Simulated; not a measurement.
# The vacancy V_C (site 2) in SiC (P6_3mc) at charge 0, part 2 of 2

One charge state (0) of a vacancy in SiC (P6_3mc), run in a cell of 108 host atoms with 1 C taken out.

Plane-wave PAW DFT, r2SCAN and HSE06; relaxation and single points of a defect supercell.

So far: The starting structure; Relaxing the atoms, r2SCAN.

In doubt: a hybrid run on one k-point, which bears on gaps, levels and energies.

### 3. Geometry, HSE06

Level of this step: plane-wave PAW DFT, HSE06; relaxation of all atoms of a supercell; PAW set soft_1.

A change of functional changes the forces, most of all where a carrier localises, so the structure is relaxed again under HSE06.

File q0.hrelax/input.yaml:

```yaml
crystal:
  checkpoint: "../q0.relax.run"
  host: checkpoint
basis:
  ecutwfc: 420
  xc_grid: 2
hamiltonian:
  xc: hse06
  pseudopotentials: { kind: paw, paw: { folder: soft_1 } }
kpoints:
  mp_grid: { grid: [1, 1, 1], shift: [0.25, 0.25, 0.25] }
scf:
  occupations: { method: fixed }
  max_iter: 60
output:
  forces: true
  charged_corrections:
    epsilon: [7.09, 7.09, 7.35]
    static_epsilon: [10.43, 10.43, 10.95]
    defect_position: [0.666667, 0.666667, 0.374367]
relax:
  f_tol: 0.03
  max_steps: 40
  escape_saddle: false
checkpoint:
  write: "../q0.hrelax.run"
  compress: false
  write_wavefunctions: true
  write_every: 100000
```

Launch:

```
> dft run input.yaml --threads 4 --pin off --max-ram 14131MiB --backend cpu --events-out ev --progress --plain --runs-dir out
```

Numbers of over 12 decimals in the logs are rounded to 6 here.

What it wrote:

```text
[...]
Warning: kpoints.mp_grid.shift: disabling space-group detection — at a shift other than 0 and half a step a hybrid functional's run that is held to the crystal's symmetry can end above its lowest state, and by default nothing tells of it, so the full k-mesh [...]
crystal.checkpoint: the structure is that of <dir>, a `relax` run, at its step 7: its result, under r2scan at a charge of 0 e; 107 atoms read, 0 with a starting moment; this deck's functional is hse06; no density is read with it (checkpoint.read); [...]
exact exchange: scf.exx.singularity resolves to wigner_seitz, which cuts the screened interaction at the faces of the exchange supercell's Wigner-Seitz cell, so that each pair interacts once, at the shortest of its separations (the periodic images that this [...]
[...]
davidson cushion auto → on  (no smearing: the cushion is to keep the highest requested band from converging to the state above it; pin scf.eigensolver.cushion to override)
Crystal: 107 atoms, lattice volume = 1116.095 Å³
Basis set: ecut = 420 eV, 21747 PW (Γ), exchange–correlation on 128×128×216 points (8 copies of the dense FFT grid, shifted against one another)
Bands: 321, of which v1, the nominal top of the filled ones, is band 214 counted from 1 (213 counted from 0)
Symmetry: 1 space group operations
k-points: 1
[...]
SCF iter   1: F=—  HF=-47732.881015 eV  |F-HF|=—  |Δ(HF+E_count)|=         —  Δρ=1.36e-1  dr2=2.55e2  ethr=1.00e-1  ⟨swp⟩=6.0  Hψ=1272  notcnv=0
[...]
SCF iter  14: F=-47655.508220 eV  HF=-47655.508220 eV  |F-HF|=5.15e-9  |Δ(HF+E_count)|=   1.23e-7  Δρ=1.74e-6  dr2=3.32e-8  ethr=1.75e-10  ⟨swp⟩=6.0  Hψ=881  notcnv=0
SCF 1 converged in 14 iterations: F = -47655.508220 eV  dr2 = 3.32e-8
[...]
Exchange kernel: α = 0.2500, screened, ω = 0.2079 Å⁻¹, Wigner–Seitz truncation, v(0) = 889.3180 eV·Å³, q-mesh 1×1×1, nearest image of the exchange supercell L = 9.24 Å, pair-density grid 40×40×72, without the augmentation charges, whose exchange is taken in [...]
Frozen-core exchange: fock
[...]
SCF iter   8: F=-47689.598270 eV  HF=-47689.598278 eV  |F-HF|=7.85e-6  |Δ(HF+E_count)|=   6.51e-5  Δρ=1.81e-5  dr2=2.14e-5  ethr=5.39e-8  ⟨swp⟩=4.0  Hψ=810  notcnv=0
SCF 2 stopped early in 8 iterations: F = -47689.598270 eV  dr2 = 2.14e-5
  Residual-converged pass: ⟨swp⟩=4.0  Hψ=1003  notcnv=0  max |occ|·‖R‖ = 5.6e-6 eV (tolerance 6.7e-6 eV)  dr2=2.13e-5  dr2_onsite=6.88e-8  max |Δocc| = 0.0e0
hybrid outer 1: dexx = +1.449e-1 eV, tail = 6.40e-5 eV
SCF iter   1: F=—  HF=-47689.597487 eV  |F-HF|=—  |Δ(HF+E_count)|=         —  Δρ=1.74e-5  dr2=8.32e-6  ethr=7.48e-8  ⟨swp⟩=6.0  Hψ=833  notcnv=0
[...]
SCF iter   4: F=-47689.597487 eV  HF=-47689.597487 eV  |F-HF|=4.96e-8  |Δ(HF+E_count)|=   1.18e-7  Δρ=1.14e-6  dr2=5.68e-8  ethr=7.71e-11  ⟨swp⟩=5.0  Hψ=922  notcnv=0
SCF 3 converged in 4 iterations: F = -47689.597487 eV  dr2 = 5.68e-8
[...]
hybrid outer 2: dexx = +8.510e-7 eV, tail = 1.17e-7 eV, Δε = 5.12e-4 eV (about 2.73e-5 eV left of the loop's levels), ΔF = 3.29e-3 eV/Å (tail 7.40e-4)
relax step   1: F+E_penalty+E_count = -47689.59748733 eV  Δ(F+E_penalty+E_count) = +0.000e0 eV  max|allowed force component| = 6.038e-2 eV/Å  Δτ_max = 0.0000 Å  (26 SCF iters, accepted)
[...]
SCF iter   8: F=-47689.598645 eV  HF=-47689.598645 eV  |F-HF|=9.76e-8  |Δ(HF+E_count)|=   2.60e-7  Δρ=4.53e-6  dr2=6.49e-7  ethr=3.55e-10  ⟨swp⟩=5.0  Hψ=834  notcnv=0  defer=12
SCF 4 stopped early in 8 iterations: F = -47689.598645 eV  dr2 = 6.49e-7
[...]
hybrid outer 1: dexx = +3.508e-3 eV, tail = 1.60e-6 eV
SCF iter   1: F=—  HF=-47689.598627 eV  |F-HF|=—  |Δ(HF+E_count)|=         —  Δρ=5.03e-6  dr2=4.85e-7  ethr=1.87e-9  ⟨swp⟩=8.0  Hψ=830  notcnv=0
[...]
SCF iter   2: F=-47689.598627 eV  HF=-47689.598627 eV  |F-HF|=2.65e-8  |Δ(HF+E_count)|=   8.54e-8  Δρ=1.10e-6  dr2=3.88e-8  ethr=6.82e-12  ⟨swp⟩=4.0  Hψ=1757  notcnv=0
SCF 5 converged in 2 iterations: F = -47689.598627 eV  dr2 = 3.88e-8
[...]
relax step   2: F+E_penalty+E_count = -47689.59862730 eV  Δ(F+E_penalty+E_count) = -1.140e-3 eV  max|allowed force component| = 2.327e-2 eV/Å  Δτ_max = 0.0061 Å  (10 SCF iters, accepted)
hybrid SCF converged: 2 outer / 10 inner (+0 warm-up), last move |dexx| = 5.02e-8 eV, tail = 7.79e-8 eV
Stability not checked: this state was not tested for a lower state beside it, because the functional holds exact exchange (a hybrid, or Hartree-Fock), whose exchange loop this test does not read (fock_operator; see scf.lower_state_search)
Free energy (F): -47689.598627 eV
[...]
Internal energy: -47689.598627 eV  (E = F + TS)
E sigma→0 (E₀):  -47689.598627 eV
Fermi energy:    9.903216 eV
[...]
--- Forces (eV/Å), atoms counted from 1 ---
  atom   1  Si     0.00075831     0.00107915     0.00049402
  atom   2  Si     0.00252656     0.00451793     0.00213313
  [... 29 atoms left out ...]
  atom  32  C     -0.02327438     0.00075104     0.00039403
  [... 17 atoms left out ...]
  atom  50  Si     0.01059877     0.00576765     0.00904479
  [... 7 atoms left out ...]
  atom  58  C      0.00183130     0.00670499     0.00932801
  [... 3 atoms left out ...]
  atom  62  Si    -0.01498161     0.00939134     0.00380738
  [... 5 atoms left out ...]
  atom  68  C      0.01661439    -0.00058182     0.00089436
  [... 2 atoms left out ...]
  atom  71  C     -0.00232279    -0.00447313    -0.00616911
  [... 20 atoms left out ...]
  atom  92  C     -0.01097128    -0.01083005     0.00033979
  [... 5 atoms left out ...]
  atom  98  Si     0.01335724    -0.00589813     0.01104403
  [... 2 atoms left out ...]
  atom 101  Si     0.00437339    -0.00655730    -0.01307935
  [... 4 atoms left out ...]
  atom 106  C     -0.00112952    -0.00523874     0.00049577
  [... 1 atom left out ...]
  max |Σ_I F_I| component: 2.02e-4 eV/Å
--- Band table (eV) ---
[...]
guard bands above this table: 30 of the run's 321 bands. The solve was not asked for them (output.publish_guard_bands: true or output.eigenvalues: true publishes all)
--- Relaxed structure (2 steps of the walk, 2 accepted, 0 SCFs on fresh bases) ---
  F+E_penalty+E_count = -47689.59862730 eV   max|allowed force component| = 2.327e-2 eV/Å
  atoms:
    - { symbol: Si, position: [0.110988, 0.220855, 0.832708] }
    - { symbol: Si, position: [0.222759, 0.113030, 0.333144] }
    [... 29 atoms left out ...]
    - { symbol: C, position: [-0.008374, 0.671423, 0.372457] }
    [... 17 atoms left out ...]
    - { symbol: Si, position: [0.555261, 0.448867, 0.347075] }
    [... 7 atoms left out ...]
    - { symbol: C, position: [0.560604, 0.456011, 0.216015] }
    [... 3 atoms left out ...]
    - { symbol: Si, position: [0.580290, 0.793775, 0.328362] }
    [... 5 atoms left out ...]
    - { symbol: C, position: [0.344876, 0.671083, 0.372557] }
    [... 2 atoms left out ...]
    - { symbol: C, position: [0.554561, 0.769744, 0.537554] }
    [... 20 atoms left out ...]
    - { symbol: C, position: [0.666553, 0.333242, 0.376990] }
    [... 5 atoms left out ...]
    - { symbol: Si, position: [0.881041, 0.794871, 0.327527] }
    [... 2 atoms left out ...]
    - { symbol: Si, position: [0.650231, 0.639374, 0.494889] }
    [... 4 atoms left out ...]
    - { symbol: C, position: [0.878989, 0.769469, 0.536551] }
    [... 1 atom left out ...]
```

It took 13 min on 4 threads of Arm Neoverse V1, shared host; peak memory 3.4 GiB; 52 min of CPU time.

Step by step:

| step | energy less that of the first step (eV) | largest force component (eV/Å) |
| --- | --- | --- |
| 1 | 0.0000 | 0.0604 |
| 2 | -0.0011 | 0.0233 |

The largest force component ends at 0.0233 eV/Å, within the tolerance of 0.03 eV/Å. The energy fell by 0.00 eV.

The atoms nearest to the centre after the run:

| atom | distance (Å) |
| --- | --- |
| Si50 | 1.790 |
| Si101 | 1.834 |
| Si62 | 1.853 |
| Si98 | 1.865 |
| C58 | 2.926 |
| C32 | 2.980 |
| C106 | 2.981 |
| C68 | 2.993 |
| C71 | 3.007 |

### 4. Levels and charges at this geometry

This run also reports how far each state near the gap is spread.

File q0.hybq/input.yaml:

```yaml
crystal:
  checkpoint: "../q0.hrelax.run"
  host: checkpoint
basis:
  ecutwfc: 420
  xc_grid: 2
hamiltonian:
  xc: hse06
  pseudopotentials: { kind: paw, paw: { folder: soft_1 } }
kpoints:
  mp_grid: { grid: [1, 1, 1], shift: [0.25, 0.25, 0.25] }
scf:
  occupations: { method: fixed }
  max_iter: 60
output:
  forces: true
  charged_corrections:
    epsilon: [7.09, 7.09, 7.35]
    static_epsilon: [10.43, 10.43, 10.95]
    defect_position: [0.666667, 0.666667, 0.374367]
  eigenvalues: true
  eigenstates: { localisation: true }
  populations: true
checkpoint:
  read: "../q0.hrelax.run"
  write: "../q0.hybq.run"
  compress: false
  write_wavefunctions: false
  write_every: 100000
```

What it wrote:

```text
[...]
Crystal: 107 atoms, lattice volume = 1116.095 Å³
Basis set: ecut = 420 eV, 21747 PW (Γ), exchange–correlation on 128×128×216 points (8 copies of the dense FFT grid, shifted against one another)
Bands: 321, of which v1, the nominal top of the filled ones, is band 214 counted from 1 (213 counted from 0)
Symmetry: 1 space group operations
k-points: 1
[...]
Stability of the state it starts from, as read at its close in the unpolarized treatment: not read, because the functional holds exact exchange (a hybrid, or Hartree-Fock), whose exchange loop this test does not read (fock_operator)
[...]
Frozen-core exchange: fock
[...]
SCF iter   2: F=-47689.598627 eV  HF=-47689.598627 eV  |F-HF|=5.44e-8  |Δ(HF+E_count)|=   2.68e-9  Δρ=9.04e-7  dr2=5.78e-8  ethr=8.12e-12  ⟨swp⟩=5.0  Hψ=1001  notcnv=0
SCF 1 converged in 2 iterations: F = -47689.598627 eV  dr2 = 5.78e-8
[...]
atom  71  C     -0.00225365    -0.00460295    -0.00626103
  [... 20 atoms left out ...]
  atom  92  C     -0.01091383    -0.01096341     0.00036035
  [... 5 atoms left out ...]
  atom  98  Si     0.01333937    -0.00584914     0.01105250
[...]
atom 101  Si     0.00444397    -0.00665213    -0.01312679
[...]
atom 106  C     -0.00109812    -0.00533844     0.00046452
  [... 1 atom left out ...]
  max |Σ_I F_I| component: 1.41e-6 eV/Å
--- Band table (eV) ---
[...]
--- Löwdin populations: 107 sites ---
  site symbol       q [e]
     0     Si      2.9595
     1     Si      2.9515
[...]
31      C      4.9089
[...]
49     Si      3.2473
[...]
57      C      4.9048
[...]
61     Si      3.2451
[...]
67      C      4.9125
[...]
70      C      4.9177
  [... 20 atoms left out ...]
    91      C      4.9479
  [... 5 atoms left out ...]
    97     Si      3.2855
  [... 2 atoms left out ...]
   100     Si      3.2774
  [... 4 atoms left out ...]
   105      C      4.9158
  [... 1 atom left out ...]
  spilling = 0.010053 (of n_electrons = 428.000000)
[key lines of the parts left out:]
Free energy (F): -47689.598627 eV
Fermi energy:    9.903232 eV
```

Run time: 5.8 min. Hardware: 4 threads; peak memory 3.7 GiB; 22 min of CPU time.

From eigenstates.tsv, first k-point; energies on the run's zero. The participation number counts the atoms that a state is spread over, of 107; bands count from 0.

| spin | band | energy (eV) | occupation | participation | largest share on | share |
| --- | --- | --- | --- | --- | --- | --- |
| both | 208 | 8.056 | 2.00 | 68.1 | C95 | 0.03 |
| both | 209 | 8.229 | 2.00 | 71.5 | C55 | 0.03 |
| both | 210 | 8.297 | 2.00 | 72.7 | C21 | 0.03 |
| both | 211 | 8.368 | 2.00 | 78.8 | C79 | 0.02 |
| both | 212 | 8.500 | 2.00 | 78.5 | C23 | 0.02 |
| both | 213 | 9.903 | 2.00 | 12.6 | Si98 | 0.15 |
| both | 214 | 11.852 | 0.00 | 24.4 | Si50 | 0.13 |
| both | 215 | 11.970 | 0.00 | 18.1 | Si62 | 0.14 |
| both | 216 | 12.267 | 0.00 | 91.8 | Si98 | 0.03 |
| both | 217 | 12.491 | 0.00 | 68.1 | Si101 | 0.05 |
| both | 218 | 12.549 | 0.00 | 97.1 | Si28 | 0.02 |

Under HSE06 at one point at (¼, ¼, ¼), the highest filled state is spread over 13 of 107 atoms, and the lowest empty one, 1.95 eV above it, is spread over 24 of 107 atoms.

Valence electrons by atom (Löwdin), nearest atoms first, with the excess over far atoms of the same element, which can also hold differences between inequivalent host sites (the log counts sites from 0):

| atom | distance from the centre (Å) | electrons | excess |
| --- | --- | --- | --- |
| Si50 | 1.79 | 3.247 | 0.279 |
| Si101 | 1.83 | 3.277 | 0.310 |
| Si62 | 1.85 | 3.245 | 0.277 |
| Si98 | 1.87 | 3.285 | 0.318 |
| C58 | 2.93 | 4.905 | -0.048 |
| C32 | 2.98 | 4.909 | -0.044 |
| C106 | 2.98 | 4.916 | -0.037 |
| C68 | 2.99 | 4.912 | -0.040 |

### 5. Outcome

| Item | Value |
| --- | --- |
| charge | 0 |
| total moment | none, the run has no spin polarisation |
| energy gained in the first finished relaxation of this state as set up | 4.01 eV, from the randomly displaced start |
| largest displacement from the ideal sites (HSE06) | 0.23 Å, counted against the far atoms |
| atoms nearest to the centre (HSE06) | Si 1.79, Si 1.83, Si 1.85, Si 1.87, C 2.93, C 2.98, C 2.98, C 2.99, C 3.01 Å |
| highest filled state at the first k-point | spread over 13 of 107 atoms |
| lowest empty state at the first k-point | 1.95 eV above it, spread over 24 of 107 atoms |

At charge 0 the cell relaxes by 4.01 eV from its start (a figure that depends in part on that start) in its first finished relaxation; after the last one (HSE06) atoms stand up to 0.23 Å from the ideal sites; at the first k-point the highest filled state is spread over 13 of 107 atoms and the lowest empty one lies 1.95 eV above it. The energy fell by 4.010 eV from the randomly displaced start; against the sites as typed, Si101 ends farthest off, by 0.22 Å, once the mean shift is taken out. Under HSE06, from the first step to the last the energy fell by 0.001 eV, and the largest move was 0.006 Å (C58). What this leaves open: one k-point off the zone centre stands for the whole zone.

[Logs are printed without paths, hosts, clocks, repeated set-up lines and the standing remarks that a program may print on its own settings, such as how far it seeks lower states.]

[Hosts, paths, dates, database ids (printed as entryN), source tags and the programs' standing remarks are cut or masked in the printed files.]

[A defect's name tells the site on which it was built; relaxed atoms can leave that site.]

[For some hosts the program warned that the k-mesh of the response run may be too coarse for force constants and the static dielectric constant; such warnings are not shown here.]
